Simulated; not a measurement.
# GaP: convergence and level of theory in optics, part 2 of 2

Settings are changed, step by step, from a base run on GaP.

DFT, PBE, plane-wave PAW, default files, scalar-relativistic, independent-particle optical response without local fields.

So far, electronic dielectric constant ε∞, mean over x, y and z (by symmetry where fewer were run): step 2 (spectrum) 10.9.

## (6) Line shape, Methfessel-Paxton

Only the lines' width or shape changes, not the transitions.

This step: DFT, PBE, plane-wave PAW, default files, scalar-relativistic, independent-particle optical response without local fields.

input.yaml reads:

```yaml
crystal:
  lattice:
    - [0.0, 2.72525, 2.72525]
    - [2.72525, 0.0, 2.72525]
    - [2.72525, 2.72525, 0.0]
  atoms:
    - { symbol: Ga, position: [0.0, 0.0, 0.0] }
    - { symbol: P, position: [0.75, 0.75, 0.75] }
kpoints:
  mp_grid: { grid: [7, 7, 7] }
scf:
  occupations: { method: fixed }
hamiltonian:
  xc: pbe
  pseudopotentials: { kind: paw }
output:
  optics:
    e_range: [0, 40]
    de: 0.05
    sigma: 0.05
    scheme: methfessel_paxton
    nscf_kmesh: { grid: [10, 10, 10] }
    bands: auto
```

Started as:

```bash
$ dft run input.yaml --threads 2 --pin off --max-ram 5120MiB --backend cpu --events-out ev --progress --plain --runs-dir out
```

Numbers of over 12 decimals in the logs are rounded to 6 here.

What it wrote:

```text
[...]
Crystal: 2 atoms, lattice volume = 40.481 Å³
Basis set: ecut = 420 eV, 749 PW (Γ)
Bands: 13, of which v1, the nominal top of the filled ones, is band 9 counted from 1 (8 counted from 0)
[...]
k-points: 20 of 343 (time reversal used)
[...]
SCF 1 converged in 9 iterations: F = -4539.544212 eV  dr2 = 8.11e-12
[...]
SCF converged after 9 iterations
Free energy (F): -4539.544212 eV
[...]
Fermi energy:    7.087828 eV
[...]
(head of the table of spectra)
# eps_inf(xx yy zz) = 10.890566 10.890566 10.890566
# eps_inf_bands = all
# eps_inf_summed_bands(xx yy zz) = 10.858848 10.858848 10.858848
# eps_inf_completed(xx yy zz) = 10.890566 10.890566 10.890566
# k_sum = mesh_cells
# eps2_relative_error = 0.0036
# eps_inf_relative_error = 0.0037
# f_sum_n_eff(xx yy zz) = 9.855806 9.855806 9.855806 of n_electrons = 18.000000
# f_sum_n_eff_momentum_only(xx yy zz) = 9.373738 9.373738 9.373738
# n_bands = 44
# n_bands_set_by = photon_energy
# valid_up_to_ev = 43.313023
# evaluated_top_ev = 62.850000
# all_electron_strengths = true
# band_completion = completed
# lanczos_steps = 6
# wanted_up_to_ev = 32.466329
# change_inside_cells = 0.0002 (estimated)
```

Run time: 14 s. Hardware: 2 threads of Intel Xeon Platinum 8488C (Sapphire Rapids), shared host; peak memory 0.71 GiB; 27 s of CPU time.

Numbers from this step:

* absorption onset, first axis (α over 10⁴ cm⁻¹, or the direct gap if that lies higher): 1.896 eV
* main peak of Im epsilon, first axis: 4.494 eV
* centre of weight of the strongest loss peak in the window: 15.98 eV
* photocurrent from vertical transitions in a film 500 nm thick on a perfect mirror (two passes), AM1.5G, no front reflection, all carriers collected: 16.69 mA/cm²
* least direct gap on the mesh: 1.828 eV
* bands summed: 44
* spectra valid up to: 43.31 eV
* program's estimate of the k-sum error in Im epsilon: 0.36 %
* electrons in the f-sum: 9.856

The Im ε has structure finer than the step of the table below, so its rows give means over 1 eV, whole bins alone (the curve runs from 0 to 40 eV). Peaks (eV: height): base run 4.5: 41.8; line shape, Methfessel-Paxton 4.5: 51.1.

The runs together. The Im ε by photon energy; means over each step:

```
photon energy (eV)  base run  line shape, Methfessel-Paxton
                 1         0                              0
                 2     0.648                          0.638
                 3      9.91                           10.0
                 4      19.8                           19.7
                 5      17.8                           17.8
                 6      10.1                           10.2
                 7      4.71                           4.70
                 8      2.70                           2.69
                 9      2.17                           2.18
                10      1.42                           1.42
                11     0.905                          0.905
                12     0.611                          0.610
                13     0.437                          0.437
                14     0.323                          0.324
                15     0.225                          0.225
                16     0.191                          0.191
                17     0.232                          0.232
                18     0.192                          0.191
                19     0.226                          0.225
                20     0.199                          0.199
                21     0.148                          0.148
                22     0.121                          0.121
                23     0.113                          0.113
                24     0.107                          0.107
                25     0.108                          0.108
                26     0.106                          0.106
                27     0.110                          0.110
                28     0.119                          0.119
                29     0.101                          0.101
                30    0.0853                         0.0850
                31    0.0871                         0.0871
                32    0.0926                         0.0926
                33    0.0846                         0.0844
                34    0.0664                         0.0665
                35    0.0766                         0.0768
                36    0.0673                         0.0672
                37    0.0729                         0.0729
                38    0.0816                         0.0817
                39    0.0731                         0.0732
```

ε∞ stays at 10.9, the least direct gap stays at 1.83 eV, the onset goes from 1.91 to 1.90 eV and the main peak goes from 4.48 to 4.49 eV, at about the same cost.

## (7) Sum at the mesh points, shifted, 10×10×10

How good is the plain sum over mesh points?

input.yaml, as its differences from that of step 6:

```diff
@@ -19,5 +19,5 @@
     de: 0.05
-    sigma: 0.05
-    scheme: methfessel_paxton
-    nscf_kmesh: { grid: [10, 10, 10] }
+    sigma: 0.1
+    nscf_kmesh: { grid: [10, 10, 10], shift: [0.5, 0.5, 0.5] }
+    kdotp_interpolation: "off"
     bands: auto
```

What it wrote:

```text
[...]
Crystal: 2 atoms, lattice volume = 40.481 Å³
Basis set: ecut = 420 eV, 749 PW (Γ)
Bands: 13, of which v1, the nominal top of the filled ones, is band 9 counted from 1 (8 counted from 0)
[...]
k-points: 20 of 343 (time reversal used)
[...]
SCF 1 converged in 9 iterations: F = -4539.544212 eV  dr2 = 8.11e-12
[...]
SCF converged after 9 iterations
Free energy (F): -4539.544212 eV
[...]
Fermi energy:    7.087828 eV
[...]
(head of the table of spectra)
# eps_inf(xx yy zz) = 10.895358 10.895358 10.895358
# eps_inf_bands = all
# eps_inf_summed_bands(xx yy zz) = 10.863638 10.863638 10.863638
# eps_inf_completed(xx yy zz) = 10.895358 10.895358 10.895358
# k_sum = mesh_points (output.optics.kdotp_interpolation: off)
# eps_inf_relative_error = 0.0011
# f_sum_n_eff(xx yy zz) = 9.852078 9.852078 9.852078 of n_electrons = 18.000000
# f_sum_n_eff_momentum_only(xx yy zz) = 9.374127 9.374127 9.374127
# n_bands = 44
# n_bands_set_by = photon_energy
# valid_up_to_ev = 43.597240
# evaluated_top_ev = 62.550000
# all_electron_strengths = true
# band_completion = completed
# lanczos_steps = 6
# wanted_up_to_ev = 32.466329
```

The job ended after 8.6 s (2 threads; peak memory 0.48 GiB; 16 s of CPU time).

Numbers from this step:

| Quantity | Value |
| --- | --- |
| electronic dielectric constant ε∞, mean over x, y and z (by symmetry where fewer were run) | 10.90 |
| centre of weight of the strongest loss peak in the window | 15.92 eV |
| least direct gap on the mesh | 2.125 eV |
| spectra valid up to | 43.60 eV |
| electrons in the f-sum | 9.852 |

The sum runs over mesh points 0.20 Å⁻¹ apart with no interpolation, so peaks are partly noise of the mesh and static values carry its error.

The Im ε has structure finer than the step of the table below, so its rows give means over 1 eV, whole bins alone (the curve runs from 0 to 40 eV). Peaks (eV: height): base run 4.5: 41.8; sum at the mesh points, shifted, 10×10×10 3.2: 16.0, 4.7: 40.8, 5.5: 18.7.

The runs together. The Im ε by photon energy; means over each step:

```
photon energy (eV)  base run  sum at the mesh points, shifted, 10×10×10
                 1         0                                          0
                 2     0.648                                      0.513
                 3      9.91                                       10.5
                 4      19.8                                       18.8
                 5      17.8                                       18.6
                 6      10.1                                       9.88
                 7      4.71                                       4.66
                 8      2.70                                       2.79
                 9      2.17                                       2.22
                10      1.42                                       1.46
                11     0.905                                      0.900
                12     0.611                                      0.576
                13     0.437                                      0.444
                14     0.323                                      0.331
                15     0.225                                      0.232
                16     0.191                                      0.194
                17     0.232                                      0.224
                18     0.192                                      0.192
                19     0.226                                      0.230
                20     0.199                                      0.195
                21     0.148                                      0.150
                22     0.121                                      0.125
                23     0.113                                      0.112
                24     0.107                                      0.103
                25     0.108                                      0.108
                26     0.106                                      0.105
                27     0.110                                      0.110
                28     0.119                                      0.120
                29     0.101                                      0.101
                30    0.0853                                     0.0854
                31    0.0871                                     0.0879
                32    0.0926                                     0.0935
                33    0.0846                                     0.0835
                34    0.0664                                     0.0643
                35    0.0766                                     0.0774
                36    0.0673                                     0.0677
                37    0.0729                                     0.0714
                38    0.0816                                     0.0810
                39    0.0731                                     0.0732
```

ε∞ stays at 10.9, the least direct gap goes from 1.83 to 2.12 eV and the centre of weight of the strongest loss peak goes from 16.0 to 15.9 eV, in 52 % of the base run's time.

## (8) The ladder

Missteps, static runs and runs along another axis are left out of this table.

Times are for 2 threads of Intel Xeon Platinum 8488C (Sapphire Rapids), shared host. The series side by side:

```
no.                                                          run  least direct gap on the mesh (eV)  electronic dielectric constant ε∞, mean over x, y and z (by symmetry where fewer were run)   time  memory (GiB)
  1                                                     spectrum                              1.828                                                                                       10.89   17 s           0.7
  2                                               cutoff, 300 eV                              1.837                                                                                       10.85   14 s          0.67
  3                                          spin-orbit coupling                              1.801                                                                                       10.89   44 s           1.0
  4                                line shape, Methfessel-Paxton                              1.828                                                                                       10.89   14 s          0.71
  5  sum at the mesh points, shifted, 10×10×10 (k not converged)                              2.125                                                                                       10.90  8.6 s          0.48
```

## (9) What came out

| Item | Value |
| --- | --- |
| electronic dielectric constant ε∞, mean over x, y and z (by symmetry where fewer were run) (independent particles) | 10.9 |
| absorption onset, first axis (α over 10⁴ cm⁻¹, or the direct gap if that lies higher) | 1.91 eV |
| main peak of Im epsilon, first axis | 4.48 eV |
| centre of weight of the strongest loss peak in the window, first axis | 16.0 eV |
| photocurrent from vertical transitions in a film 500 nm thick on a perfect mirror (two passes), AM1.5G, no front reflection, all carriers collected | 16.7 mA/cm² |

In words: ε∞ changes by under 1 % in “cutoff, 300 eV”, “line shape, Methfessel-Paxton”, “sum at the mesh points, shifted, 10×10×10” and “spin-orbit coupling”. The absorption coefficient passes 10⁴ cm⁻¹ at 1.91 eV, inside the visible range. Across the runs of step 8 the least direct gap on the mesh runs from 1.80 eV (spin-orbit coupling) to 2.12 eV (sum at the mesh points, shifted, 10×10×10 (k not converged)), while the wall time spans a factor of 5.2. Excitons and phonon-assisted transitions are missing, and so are local fields; PBE gaps are as a rule too small, which pulls the onset down and ε∞ up. In the base run ε includes the program's bounded estimate of what the bands above those summed add.

[Logs are printed without paths, hosts, clocks, repeated set-up lines and the standing remarks that a program may print on its own settings, such as how far it seeks lower states.]

[Hosts, paths, dates, database ids (printed as entryN), source tags and the programs' standing remarks are cut or masked in the printed files.]
